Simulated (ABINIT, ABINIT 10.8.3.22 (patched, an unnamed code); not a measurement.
# Ca2Pb (Fm-3m): G0W0 with ABINIT, start to end

Wanted: ground state, empty states, screening and self-energy for Ca2Pb (Fm-3m).

Main program and level: ABINIT 10.8.3.22 (patched build); LDA and many-body steps on it, plane waves.

This is a report of a sequence of runs, with most program output left out.

**1. Starting point**

It takes space group Fm-3m (No. 225, cubic). The conventional cell has a = 7.603 Å, b = 7.603 Å, c = 7.603 Å, α = 90.00°, β = 90.00°, γ = 90.00°. Ca has 4 Pb at 3.29 Å nearest. Pb has 8 Ca at 3.29 Å nearest. Farther neighbours are not listed.

The cell and positions are those that the Materials Project relaxed with its own functionals (PBE, PBE+U or r2SCAN), kept fixed. Spin-orbit coupling is left out unless a step names it.

**2. Ground state**

This step: ABINIT 10.8.3.22 (patched build); DFT, LDA, plane waves, norm-conserving pseudopotentials.

The ground-state density comes first.

run.abi reads:

```
acell 3*1.0 Angstrom
rprim 
  0.000000000000 3.801573480000 3.801573480000
  3.801573480000 0.000000000000 3.801573480000
  3.801573480000 3.801573480000 0.000000000000
ntypat 2
znucl 20 82
natom 3
typat 1 1 2
xred 
  0.750000000000 0.750000000000 0.750000000000
  0.250000000000 0.250000000000 0.250000000000
  0.000000000000 0.000000000000 0.000000000000
pp_dirpath "pseudos"
pseudos "Ca.upf, Pb.upf"
ecut 30
ngkpt 6 6 6
nshiftk 1
shiftk 0 0 0
kptopt 1
chksymbreak 0
nband 22
occopt 1
tolvrs 1e-10
nstep 60
prtwf 0
optforces 0
optstress 0
indata_prefix "in"
outdata_prefix "out"
tmpdata_prefix "tmp"
```

Started as:

```
$ abinit run.abi > log
```

The job ended after 1.8 min (1 MPI rank of Arm Neoverse V1, shared host; peak memory 0.12 GiB).

This step gave:

* total energy: -4018.4015 eV
* gap: 0.6721 eV
* k of the valence top: 0.5, 0, 0
* k of the conduction bottom: 0.5, 0.5, 0
* least direct gap: 0.7222 eV

The gap is indirect, with the least direct gap 0.05 eV higher.

**3. Empty states on the mesh, 2×2×2 mesh, 213 bands**

The sums over transitions need many empty states on a uniform mesh; this step solves for them.

run.abi, as its differences from that of step 2:

```diff
@@ -16,3 +16,3 @@
 ecut 30
-ngkpt 6 6 6
+ngkpt 2 2 2
 nshiftk 1
@@ -21,9 +21,10 @@
 chksymbreak 0
-nband 22
-occopt 1
-tolvrs 1e-10
+iscf -2
+irdden 1
+istwfk *1
+nband 213
+nbdbuf 18
+tolwfr 1e-09
 nstep 60
-prtwf 0
-optforces 0
-optstress 0
+prtvol 0
 indata_prefix "in"
```

Started as:

```
$ abinit run.abi > log
```

Elapsed: 2.9 min, on 1 MPI rank; peak memory 0.14 GiB.

This step gave:

* gap: 0.6721 eV
* k of the valence top: 0.5, 0, 0
* k of the conduction bottom: 0.5, 0.5, 0
* least direct gap: 0.7222 eV
* k points computed: 3
* lowest point of the top converged band, above the valence top: 70.6636 eV

On this mesh the gap is 0.672 eV.

**4. Screening, 2×2×2 mesh, 195 bands, screening to 176.9 eV**

The RPA dielectric matrix is built and inverted for each q.

This step: RPA screening on LDA, plane waves, norm-conserving pseudopotentials.

run.abi, as its differences from that of step 3:

```diff
@@ -21,10 +21,11 @@
 chksymbreak 0
-iscf -2
-irdden 1
 istwfk *1
-nband 213
-nbdbuf 18
-tolwfr 1e-09
-nstep 60
-prtvol 0
+occopt 1
+irdwfk 1
+optdriver 3
+nband 195
+ecuteps 6.5
+inclvkb 2
+awtr 1
+symchi 1
 indata_prefix "in"
```

Started as:

```
$ abinit run.abi > log
```

Elapsed: 74 s, on 1 MPI rank; peak memory 0.73 GiB.

This step gave:

| Property | Result |
| --- | --- |
| ε∞ with local fields, on this mesh, along the program's q direction | 57.08 |
| the same without local fields | 74.37 |
| plasma frequency | 20.66 eV |
| plane waves in the screening matrix | 561 |

Local fields lower ε∞ by 23 %. On a Γ-centred mesh this coarse the value itself is usually too large, while a short band sum pulls it down.

**5. Self-energy, 2×2×2 mesh, 195 bands, screening to 176.9 eV**

The self-energy is evaluated for the states that the input lists, and the levels follow from it, in one-shot runs by the linearised quasiparticle equation.

This step: G0W0 on LDA, plane waves, norm-conserving pseudopotentials.

run.abi, as its differences from that of step 4:

```diff
@@ -24,8 +24,19 @@
 irdwfk 1
-optdriver 3
+optdriver 4
 nband 195
+gwcalctyp 0
+ecutsigx 30
+symsigma 1
+nkptgw 3
+kptgw 
+  0.5000000000 0.0000000000 0.0000000000
+  0.5000000000 0.5000000000 0.0000000000
+  0.0000000000 0.0000000000 0.0000000000
+bdgw 
+  16 20
+  16 19
+  15 20
 ecuteps 6.5
-inclvkb 2
-awtr 1
-symchi 1
+irdscr 1
+ppmodel 1
 indata_prefix "in"
```

Started as:

```
$ abinit run.abi > log
```

Wall time 2.6 min (1 MPI rank); peak memory 0.79 GiB.

This step gave:

- G0W0 gap on the points computed: 1.29 eV
- starting gap on the mesh: 0.6721 eV
- k of the valence top: 0.5, 0, 0
- k of the conduction bottom: 0.5, 0.5, 0
- Z at the valence top: 0.777
- Z at the conduction bottom: 0.785
- least direct G0W0 gap on the computed points: 1.498 eV

The gap on the mesh goes from 0.67 eV to 1.29 eV, a correction of +0.62 eV.

Limits: finite bands, cutoff and mesh; model gap, bands may invert with spin-orbit coupling; exchange with frozen shells missing; no spin-orbit coupling; coarse k mesh. v1 is the top filled band, c1 the lowest empty one. The levels before and after the correction (eV, zero at the valence-band top of each column):

```tsv
	conduction bottom	valence top
Kohn-Sham	0.67	0.00
G0W0	1.29	0.00
```

```tsv
	level	energy (eV)
Kohn-Sham	(0.5 0 0) v2-v1	0.000
Kohn-Sham	(0.5 0 0) c1	2.079
Kohn-Sham	(0.5 0 0) c2-c3	2.253
Kohn-Sham	(0.5 0.5 0) v2-v1	-0.050
Kohn-Sham	(0.5 0.5 0) c1	0.672
Kohn-Sham	(0.5 0.5 0) c2	1.481
G0W0	(0.5 0 0) v2-v1	0.000
G0W0	(0.5 0 0) c1	2.768
G0W0	(0.5 0 0) c2-c3	3.326
G0W0	(0.5 0.5 0) v2-v1	-0.274
G0W0	(0.5 0.5 0) c1	1.290
G0W0	(0.5 0.5 0) c2	2.497
```

**6. Where the time went**

Times are wall times on 1 MPI rank of Arm Neoverse V1, shared host, good to a factor of about two.

```tsv
step	time	share	memory (GiB)
ground state	1.8 min	21 %	0.12
empty states on the mesh	2.9 min	34 %	0.14
screening	74 s	14 %	0.73
self-energy	2.6 min	31 %	0.79
```

**7. Outcome**

```json
{
 "LDA gap": "0.67 eV, indirect",
 "G0W0 gap on the mesh": "1.29 eV",
 "GW settings": "2×2×2 mesh, 195 bands, screening to 176.9 eV, Godby-Needs plasmon pole",
 "known limits": "not at the basis limit; exchange with frozen shells missing; mesh may overstate the screening; no spin-orbit coupling; coarse k mesh"
}
```

In words: G0W0 moves the gap on the mesh from 0.67 eV to 1.29 eV (+0.62 eV), with Z of 0.78 and 0.79 at the edges. Local fields lower the RPA ε∞ on this mesh from 74.37 to 57.08; a Γ-centred mesh this coarse tends to raise both, most where the direct gap is narrow, while a short band sum lowers them. Bands and cutoff are finite, so the gap is not at the basis limit. The miss can reach some tenths of an eV and take either sign; the mesh is an error of its own. The 2×2×2 mesh is coarse for this cell, which bears on the long-range parts of exchange and screening. Where an edge is built on 6p states of lead, bismuth or thallium, scalar-relativistic gaps usually stand too wide, by a few tenths to over one eV. The norm-conserving file of at least one element keeps a d shell over frozen s and p shells of the same row. Exchange with those shells is missing from the self-energy, an error of 0.3 to 0.9 eV in cases checked, whose sign depends on which edge lies on those atoms. The RPA ε∞ on this mesh reaches over 25; with a narrow direct gap a coarse mesh can overstate it, and the correction is then too small. The many-body steps are scalar-relativistic: spin-orbit coupling is not in them.

[Paths, hosts, dates, memory and timing lines, banners, echoed tables and standing remarks are left out of the program output.]

[Logs are printed without paths, hosts, clocks, repeated set-up lines and the standing remarks that a program may print on its own settings, such as how far it seeks lower states.]

[Runs of the session that timed out or met a known fault of the program may be left out.]

[Hosts, paths, dates, database ids (printed as entryN), source tags and the programs' standing remarks are cut or masked in the printed files.]

[G0W0 gaps are taken among the corrected bands and points alone; a level outside them can change the order at an edge.]

[Where the unnamed code stands beside ABINIT at settings called matched, ABINIT's density can come from a denser mesh and the files from another edition; pairs whose starting gaps differed by over 0.03 eV were left out, so agreement reads better than it is.]
